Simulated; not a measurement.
**Dielectric function and optical constants of TiO2 (Rutile)**

Aim: the dielectric function of TiO2 (Rutile), and the optical constants that follow from it.

Program: an electronic-structure code. Level of theory: DFT, PBE, plane-wave PAW, default files, scalar-relativistic, independent-particle optical response without local fields. Results are calculated unless marked as measured.

The experiments to compare with:

“Polaron-induced phonon localization and stiffening in rutile TiO2” (2016, arxiv:1612.05679) quotes from earlier work for TiO2, rutile (bulk crystal): band gap (experimental band gap, quoted) 3.03 eV [literature value quoted in passing in the theory discussion; measurement method and …].

### Step 1. The structure

Symmetry: P4_2/mnm, No. 136, tetragonal system. Conventional cell: a = 4.592 Å, b = 4.592 Å, c = 2.957 Å, α = 90.00°, β = 90.00°, γ = 90.00°. Nearest to Ti lie 6 O at 1.95 to 1.98 Å. O has 3 Ti at 1.95 to 1.98 Å nearest. Farther neighbours and most contacts between anions are not listed.

As a file:

```cif
data_structure
_symmetry_space_group_name_H-M 'P4_2/mnm'
_symmetry_Int_Tables_number 136
_cell_length_a 4.5922
_cell_length_b 4.5922
_cell_length_c 2.9574
_cell_angle_alpha 90.000
_cell_angle_beta 90.000
_cell_angle_gamma 90.000
_cell_volume 62.37
loop_
_atom_site_label
_atom_site_type_symbol
_atom_site_symmetry_multiplicity
_atom_site_Wyckoff_symbol
_atom_site_fract_x
_atom_site_fract_y
_atom_site_fract_z
_atom_site_occupancy
Ti1 Ti 2 a 0.50000 0.50000 0.50000 1
O1 O 4 f 0.80496 0.19504 0.50000 1
```

### Step 2. Ground state and bands

The self-consistent density comes first; it also tells whether there is a gap, which decides the occupations and the need for a Drude term.

This step: DFT, PBE, plane-wave PAW, default files, scalar-relativistic, ground state.

File input.yaml:

```yaml
crystal:
  lattice:
    - [4.5922, 0.0, 0.0]
    - [0.0, 4.5922, 0.0]
    - [0.0, 0.0, 2.9574]
  atoms:
    - { symbol: Ti, position: [0.5, 0.5, 0.5] }
    - { symbol: Ti, position: [0.0, 0.0, 0.0] }
    - { symbol: O, position: [0.80496, 0.19504, 0.5] }
    - { symbol: O, position: [0.69504, 0.69504, 0.0] }
    - { symbol: O, position: [0.19504, 0.80496, 0.5] }
    - { symbol: O, position: [0.30496, 0.30496, 0.0] }
kpoints:
  mp_grid: { grid: [5, 5, 8] }
  band_path:
    path:
      - [[0.0, 0.0, 0.0], [0.0, 0.5, 0.0], [0.5, 0.5, 0.0], [0.0, 0.0, 0.0], [0.0, 0.0, 0.5], [0.0, 0.5, 0.5], [0.5, 0.5, 0.5], [0.0, 0.0, 0.5]]
      - [[0.0, 0.5, 0.0], [0.0, 0.5, 0.5]]
      - [[0.5, 0.5, 0.0], [0.5, 0.5, 0.5]]
    npoints: 5
scf:
  occupations: { method: fermi_dirac, width: 0.05 }
  n_extra_bands: 10
hamiltonian:
  xc: pbe
  pseudopotentials: { kind: paw }
output:
  forces: true
  stress: true
  populations: true
  write_bands: true
```

On the command line:

```
> dft run input.yaml --threads 4 --pin off --max-ram 8192MiB --backend cpu --events-out ev --progress --plain --runs-dir out
```

Numbers of over 12 decimals in the logs are rounded to 6 here.

Output:

```text
scf.n_extra_bands = 10 over 24 filled bands (N_el = 48.0): the run solves 34 bands
Engine: dft, x86_64-unknown-linux-gnu
Pseudopotentials: kind: paw
Pseudopotential: Ti, paw, valence charge 12, recommended cutoff 420 eV (normal), Ti.paw
Pseudopotential: O, paw, valence charge 6, recommended cutoff 420 eV (normal), O.paw
Functional definition: PBE
  parameter kappa = 0.804
  parameter beta = 0.066725
  exchange = pbe_x(kappa = kappa, mu = beta*pi^2/3)
  correlation = pbe_c(beta = beta)
Crystal: 6 atoms, lattice volume = 62.367 Å³
Basis set: ecut = 420 eV, 1217 PW (Γ), exchange–correlation on 64×64×40 points (8 copies of the dense FFT grid, shifted against one another)
Bands: 34, of which v1, the nominal top of the filled ones, is band 24 counted from 1 (23 counted from 0)
Symmetry: 16 space group operations
Space group: P42/mnm (ITA 136), of the structure as read, at distance tolerance 4.0e-5 Å
k-points: 30 of 200
Non-local potential: Ti, projectors of the file, l = 0: 3, l = 1: 2, l = 2: 3, l = 3: 1
Non-local potential: O, projectors of the file, l = 0: 2, l = 1: 2, l = 2: 1
PAW form: soft (Blöchl's): semilocal exchange-correlation on the pseudo side does not see the compensation charge
PAW one-centre angular grid: Ti, 590 points (default); XC on 64 Gauss nodes
PAW one-centre angular grid: O, 110 points (default); XC on 64 Gauss nodes
Initial density: superposition of atomic densities (neutral atoms: chi_scale 0, normalization atom), corrected by the library's trained network
Initial wavefunctions: pseudopotential atomic-orbital guess
Functional: x = pbe(κ = 0.804, μ = 0.219515), c = pbe(β = 0.066725)
SCF iter   1: F=—  HF=-7277.277929 eV  |F-HF|=—  |Δ(HF+E_count)|=         —  Δρ=2.15e-3  dr2=1.75e-3  ethr=1.77e-3  ⟨swp⟩=5.9  Hψ=4317  notcnv=0  defer=10
preconditioner: auto → Resta (q_TF=auto, 2.612 Å⁻¹)  ε∞=7.3  [insulator: Δε(μ)=1.877 eV  Ē_g=10.633 eV  σ=0.050 eV  W_gap=1.00  n_scr=18 (ndim 8)  ℏωp=26.6 eV  f_vac=0.017  D(μ)=0.00/eV (n_scr^D=0)  ε∞_Penn≈7.3]
SCF iter   2: F=—  HF=-7277.278696 eV  |F-HF|=—  |Δ(HF+E_count)|=   7.67e-4  Δρ=1.31e-3  dr2=5.75e-4  ethr=3.64e-6  ⟨swp⟩=2.5  Hψ=1953  notcnv=0  defer=17
SCF iter   3: F=—  HF=-7277.278931 eV  |F-HF|=—  |Δ(HF+E_count)|=   2.35e-4  Δρ=6.48e-4  dr2=1.50e-4  ethr=1.20e-6  ⟨swp⟩=2.4  Hψ=1451  notcnv=0  defer=17
SCF iter   4: F=—  HF=-7277.279072 eV  |F-HF|=—  |Δ(HF+E_count)|=   1.41e-4  Δρ=2.36e-4  dr2=2.45e-5  ethr=3.13e-7  ⟨swp⟩=2.7  Hψ=1378  notcnv=0  defer=17
SCF iter   5: F=—  HF=-7277.279071 eV  |F-HF|=—  |Δ(HF+E_count)|=   1.57e-6  Δρ=4.90e-5  dr2=1.45e-6  ethr=5.11e-8  ⟨swp⟩=2.0  Hψ=1262  notcnv=0  defer=17
SCF iter   6: F=-7277.279071 eV  HF=-7277.279071 eV  |F-HF|=2.91e-8  |Δ(HF+E_count)|=   6.99e-7  Δρ=7.60e-6  dr2=5.56e-8  ethr=2.08e-10  ⟨swp⟩=6.7  Hψ=4393  notcnv=0
SCF 1 converged in 6 iterations: F = -7277.279071 eV  dr2 = 5.56e-8
  greatest PAW one-centre occupation: 0.999 electrons in one spin orbital (limit 2), on the Ti atom at site 1 (counted from 0), in its partial waves of l = 0
NSCF: frozen V_eff on 48 k-points
SCF converged after 6 iterations
Free energy (F): -7277.279071 eV
Harris-Foulkes:  -7277.279071 eV  (|F-HF|=2.91e-8)
Internal energy: -7277.279071 eV  (E = F + TS)
E sigma→0 (E₀):  -7277.279071 eV
Fermi energy:    10.070483 eV
--- Per-component energies (eV) ---
  E_band       = -390.223255
  E_kinetic    = 1247.544410
  E_local      = -3084.276200  (includes V_loc(G=0)·N_el)
  E_nonlocal   = 196.440364
  E_hartree    = 1175.041809
  E_xc         = -492.947678
  E_vxc        = -624.336574  (∫ρ·V_xc dr)
  E_paw        = -2721.997044  (= ΣΔE_a)
  E_vpaw       = -475.681189  (= ΣTr[D̂ρ^β])
  E_aug_tail   = 0.010093  (compensation charges beyond the density's cutoff)
  E_ewald      = -3597.094824
  E_smearing   = -0.000000  (= −TS)
  E_closure    = -0.000000  (closes the sum)
  Σ components = -7277.279071   (vs F -7277.279071, Δ=0.00e0)
--- Forces (eV/Å), atoms counted from 1 ---
  atom   1  Ti     0.00000000     0.00000000     0.00000000
  atom   2  Ti     0.00000000    -0.00000000     0.00000000
  atom   3  O     -0.06998279     0.06998279     0.00000000
  atom   4  O      0.06998279     0.06998279     0.00000000
  atom   5  O      0.06998279    -0.06998279     0.00000000
  atom   6  O     -0.06998279    -0.06998279     0.00000000
  max |Σ_I F_I| component: 1.39e-17 eV/Å
--- Stress (GPa, compression-positive) ---
        5.654597       0.000000       0.000000
        0.000000       5.654597       0.000000
        0.000000       0.000000       4.847137
  P = ⅓ Tr σ = 5.3854 GPa (53.854 kbar)
--- Band table (eV; the first three rows and the last of 30) ---
  k-point 0: bands = [... 20 lower, 8.4502, 8.7088, 8.7088, 9.1483, 11.0460, 11.3542, 11.5790, 11.6685, ... 6 higher]
  k-point 1: bands = [... 20 lower, 7.8291, 8.4000, 8.4000, 9.0697, 11.4123, 11.4795, 11.4934, 11.8687, ... 6 higher]
  k-point 2: bands = [... 20 lower, 7.3750, 7.6758, 7.6758, 8.6839, 11.3985, 11.7251, 12.0037, 12.3049, ... 6 higher]
  k-point 29: bands = [... 20 lower, 7.7590, 7.8435, 8.3252, 8.4394, 11.4398, 11.7946, 12.3499, 12.3759, ... 6 higher]
--- Löwdin populations: 6 sites ---
  site symbol       q [e]
     0     Ti     10.6325
     1     Ti     10.6325
     2      O      6.6445
     3      O      6.6445
     4      O      6.6445
     5      O      6.6445
  spilling = 0.003273 (of n_electrons = 48.000000)
```

It took 2.5 s on 4 threads of Intel Xeon Platinum 8488C (Sapphire Rapids), shared host; peak memory 0.45 GiB; 5.6 s of CPU time.

The column dr2 measures how far the density is from self-consistency, as an energy; F and HF (Harris–Foulkes) agree once it is small.

Read-outs, printed or worked out from the files:

| Quantity | Value |
| --- | --- |
| free energy | -7277.2791 eV |
| Fermi energy | 10.07 eV |
| gap by band count | 1.898 eV |
| electrons | 48 |
| symmetry operations | 16 |
| pressure | 5.385 GPa |
| gap on the k-mesh | 1.898 eV |
| volume | 62.37 Å³ |
| gap on the path | 1.898 eV |
| least direct gap on the path | 1.898 eV |

There is a gap, 1.90 eV on the path, so no carriers' term is needed. The cell is left with a pressure of 5.4 GPa and forces up to 0.10 eV/Å, as it stands unrelaxed at this level.

Electronic bands along the path, in eV, zero at the Fermi level; v1 is the highest filled band, c1 the lowest empty one:

| point | v4 | v3 | v2 | v1 | c1 | c2 | c3 | c4 |
| --- | --- | --- | --- | --- | --- | --- | --- | --- |
| Γ | -1.62 | -1.36 | -1.36 | -0.92 | 0.98 | 1.28 | 1.51 | 1.60 |
| 0.60 of the way | -2.68 | -2.10 | -1.79 | -1.25 | 1.36 | 1.66 | 1.90 | 1.98 |
| X | -2.56 | -2.56 | -1.67 | -1.67 | 1.65 | 1.65 | 2.12 | 2.12 |
| 0.60 of the way | -2.34 | -2.34 | -2.07 | -2.07 | 1.28 | 1.28 | 1.79 | 1.79 |
| M | -2.22 | -2.22 | -1.97 | -1.97 | 1.02 | 1.02 | 1.62 | 1.62 |
| 0.60 of the way | -2.41 | -1.96 | -1.83 | -1.18 | 1.06 | 1.60 | 1.68 | 2.03 |
| Γ | -1.62 | -1.36 | -1.36 | -0.92 | 0.98 | 1.28 | 1.51 | 1.60 |
| 0.60 of the way | -2.73 | -2.56 | -2.56 | -1.67 | 1.38 | 1.75 | 2.13 | 2.41 |
| Z | -3.28 | -3.28 | -2.34 | -2.34 | 2.06 | 2.06 | 2.26 | 2.26 |
| 0.60 of the way | -2.70 | -2.70 | -2.42 | -2.42 | 1.40 | 1.40 | 2.28 | 2.28 |
| R | -2.96 | -2.96 | -1.95 | -1.95 | 1.01 | 1.01 | 2.29 | 2.29 |
| 0.40 of the way | -2.55 | -2.55 | -1.85 | -1.85 | 1.18 | 1.18 | 2.30 | 2.30 |
| A | -2.20 | -2.20 | -1.59 | -1.59 | 1.69 | 1.69 | 2.31 | 2.31 |
| 0.40 of the way | -2.59 | -2.28 | -2.19 | -1.87 | 1.15 | 1.81 | 2.27 | 2.29 |
| Z | -3.28 | -3.28 | -2.34 | -2.34 | 2.06 | 2.06 | 2.26 | 2.26 |
| jump to X | -2.56 | -2.56 | -1.67 | -1.67 | 1.65 | 1.65 | 2.12 | 2.12 |
| 0.40 of the way | -3.02 | -3.02 | -1.67 | -1.67 | 1.77 | 1.77 | 2.23 | 2.23 |
| R | -2.96 | -2.96 | -1.95 | -1.95 | 1.01 | 1.01 | 2.29 | 2.29 |
| jump to M | -2.22 | -2.22 | -1.97 | -1.97 | 1.02 | 1.02 | 1.62 | 1.62 |
| 0.40 of the way | -2.81 | -2.81 | -2.38 | -2.38 | 1.60 | 1.60 | 1.87 | 1.87 |
| A | -2.20 | -2.20 | -1.59 | -1.59 | 1.69 | 1.69 | 2.31 | 2.31 |

### Step 3. Spectrum

With the density converged, the vertical transitions are summed over the zone.

This step: DFT, PBE, plane-wave PAW, default files, scalar-relativistic, independent-particle optical response without local fields.

input.yaml, the sections that differ from step 2:

```yaml
kpoints:
  mp_grid: { grid: [5, 5, 8] }
scf:
  occupations: { method: fixed }
output:
  optics:
    e_range: [0, 14]
    de: 0.05
    sigma: 0.1
    nscf_kmesh: { grid: [6, 6, 8] }
    bands: { spectra_wanted_up_to: 14 }
# crystal, hamiltonian: as in step 2
```

Output:

```text
[...]
Crystal: 6 atoms, lattice volume = 62.367 Å³
Basis set: ecut = 420 eV, 1217 PW (Γ)
Bands: 30, of which v1, the nominal top of the filled ones, is band 24 counted from 1 (23 counted from 0)
Symmetry: 16 space group operations
[...]
k-points: 30 of 200
[...]
SCF iter   1: F=—  HF=-7277.277958 eV  |F-HF|=—  |Δ(HF+E_count)|=         —  Δρ=2.14e-3  dr2=1.70e-3  ethr=1.77e-3  ⟨swp⟩=3.8  Hψ=3369  notcnv=0  defer=60
[...]
SCF iter   9: F=-7277.279081 eV  HF=-7277.279081 eV  |F-HF|=0.00e0  |Δ(HF+E_count)|=  2.44e-10  Δρ=1.36e-7  dr2=7.97e-12  ethr=1.00e-12  ⟨swp⟩=6.8  Hψ=3391  notcnv=0
SCF 1 converged in 9 iterations: F = -7277.279081 eV  dr2 = 7.97e-12
[...]
NSCF: frozen V_eff on 50 k-points
output.optics: what the bands over the 47 summed would add to eps1, eps2 and the energy-loss function is held between a lower and an upper bound (14 Lanczos steps). eps1, eps2 and their loss function (loss_summed_bands) are given on every row as the summed bands alone make them. Along an axis, on a row where the two bounds hold the loss function to about 1 % of the greater of itself and 0.5 % of |1/eps|, its cell (loss_completed) is given, with the completed eps1 and eps2 that it is formed of (a cell that is left empty reads nan in the table and null in the record). The two bounds hold it so along every axis on all 281 rows up to 14.000 eV. [rest of the remark cut]
SCF converged after 9 iterations
Free energy (F): -7277.279081 eV
[...]
Internal energy: -7277.279081 eV  (E = F + TS)
E sigma→0 (E₀):  -7277.279081 eV
Fermi energy:    9.148328 eV
[...]
--- Band table (eV; the first three rows and the last of 30) ---
  k-point 0: bands = [... 20 lower, 8.4503, 8.7089, 8.7089, 9.1483, 11.0462, 11.3543, 11.5791, 11.6687, ... 2 higher]
  k-point 1: bands = [... 20 lower, 7.8292, 8.4001, 8.4001, 9.0698, 11.4124, 11.4796, 11.4935, 11.8688, ... 2 higher]
  k-point 2: bands = [... 20 lower, 7.3750, 7.6759, 7.6759, 8.6839, 11.3986, 11.7253, 12.0039, 12.3050, ... 2 higher]
  k-point 29: bands = [... 20 lower, 7.7590, 7.8436, 8.3252, 8.4395, 11.4399, 11.7947, 12.3500, 12.3761, ... 2 higher]
```

Elapsed: 23 s, on 4 threads; peak memory 1.2 GiB; 87 s of CPU time.

Numbers from this step:

```
electronic dielectric constant ε∞, mean over x, y and z (by symmetry where fewer were run)                                                          : 7.987
absorption onset, first axis (α over 10⁴ cm⁻¹, or the direct gap if that lies higher)                                                               : 2.366 eV
main peak of Im epsilon, first axis                                                                                                                 : 2.986 eV
photocurrent from vertical transitions in a film 500 nm thick on a perfect mirror (two passes), AM1.5G, no front reflection, all carriers collected : 9.405 mA/cm²
least direct gap on the mesh                                                                                                                        : 1.898 eV
bands summed                                                                                                                                        : 47
spectra valid up to                                                                                                                                 : 21.73 eV
program's estimate of the k-sum error in Im epsilon                                                                                                 : 0.05 %
electrons in the f-sum                                                                                                                              : 23.67
```

The Im ε has structure finer than the step of the table below, so its rows give means over 0.25 eV, whole bins alone (the curve runs from 0 to 14 eV). Peaks (eV: height): E ∥ x or y 3.000: 12.8, 3.450: 11.7, 4.500: 10.8, 7.550: 8.10; E ∥ z 3.750: 15.3, 5.800: 6.83, 7.400: 15.7.

The Im ε by photon energy; means over each step:

| photon energy (eV) | E ∥ x or y | E ∥ z |
| --- | --- | --- |
| 1.75 | 3.9e-4 | 0 |
| 2.00 | 0.0247 | 0.00159 |
| 2.25 | 0.152 | 0.0608 |
| 2.50 | 0.727 | 1.39 |
| 2.75 | 3.89 | 6.47 |
| 3.00 | 11.3 | 11.9 |
| 3.25 | 9.48 | 11.9 |
| 3.50 | 10.9 | 12.9 |
| 3.75 | 9.69 | 14.8 |
| 4.00 | 8.84 | 12.1 |
| 4.25 | 8.25 | 9.38 |
| 4.50 | 10.0 | 8.45 |
| 4.75 | 7.38 | 6.20 |
| 5.00 | 5.46 | 4.89 |
| 5.25 | 4.28 | 3.24 |
| 5.50 | 3.54 | 3.29 |
| 5.75 | 3.34 | 5.70 |
| 6.00 | 3.25 | 4.74 |
| 6.25 | 4.09 | 5.33 |
| 6.50 | 4.27 | 4.86 |
| 6.75 | 5.02 | 5.67 |
| 7.00 | 6.38 | 6.70 |
| 7.25 | 6.28 | 12.0 |
| 7.50 | 7.68 | 15.2 |
| 7.75 | 6.54 | 10.7 |
| 8.00 | 5.78 | 8.34 |
| 8.25 | 5.19 | 8.31 |
| 8.50 | 3.58 | 6.76 |
| 8.75 | 2.36 | 4.30 |
| 9.00 | 1.61 | 3.85 |
| 9.25 | 1.58 | 4.26 |
| 9.50 | 1.68 | 2.88 |
| 9.75 | 1.58 | 1.83 |
| 10.00 | 1.41 | 1.63 |
| 10.25 | 1.31 | 1.23 |
| 10.50 | 1.19 | 0.937 |
| 10.75 | 1.06 | 0.914 |
| 11.00 | 1.00 | 0.747 |
| 11.25 | 0.970 | 0.653 |
| 11.50 | 0.991 | 0.502 |
| 11.75 | 1.16 | 0.419 |
| 12.00 | 1.18 | 0.389 |
| 12.25 | 1.17 | 0.405 |
| 12.50 | 1.23 | 0.613 |
| 12.75 | 1.44 | 0.875 |
| 13.00 | 1.97 | 0.839 |
| 13.25 | 2.13 | 0.677 |
| 13.50 | 1.62 | 0.603 |
| 13.75 | 1.20 | 0.649 |

The Re ε by photon energy:

| photon energy (eV) | E ∥ x or y | E ∥ z |
| --- | --- | --- |
| 0.0 | 7.53 | 8.90 |
| 0.5 | 7.62 | 9.00 |
| 1.0 | 7.90 | 9.35 |
| 1.5 | 8.47 | 10.1 |
| 2.0 | 9.64 | 11.5 |
| 2.5 | 12.7 | 16.0 |
| 3.0 | 11.6 | 13.6 |
| 3.5 | 6.37 | 9.57 |
| 4.0 | 3.65 | 1.32 |
| 4.5 | 2.38 | 0.589 |
| 5.0 | -0.153 | 0.766 |
| 5.5 | 1.18 | 4.26 |
| 6.0 | 2.63 | 3.44 |
| 6.5 | 2.94 | 4.38 |
| 7.0 | 2.58 | 6.28 |
| 7.5 | 1.42 | 0.843 |
| 8.0 | -1.22 | -2.22 |
| 8.5 | -2.58 | -4.16 |
| 9.0 | -1.25 | -2.68 |
| 9.5 | -0.369 | -3.71 |
| 10.0 | -0.148 | -2.41 |
| 10.5 | 0.174 | -1.64 |
| 11.0 | 0.555 | -1.04 |
| 11.5 | 0.930 | -0.559 |
| 12.0 | 1.07 | 0.0252 |
| 12.5 | 1.35 | 0.651 |
| 13.0 | 1.67 | 0.505 |
| 13.5 | 0.395 | 0.773 |
| 14.0 | 0.804 | 1.18 |

(Continued in part 2 of 2.)

[Logs are printed without paths, hosts, clocks, repeated set-up lines and the standing remarks that a program may print on its own settings, such as how far it seeks lower states.]

[Hosts, paths, dates, database ids (printed as entryN), source tags and the programs' standing remarks are cut or masked in the printed files.]
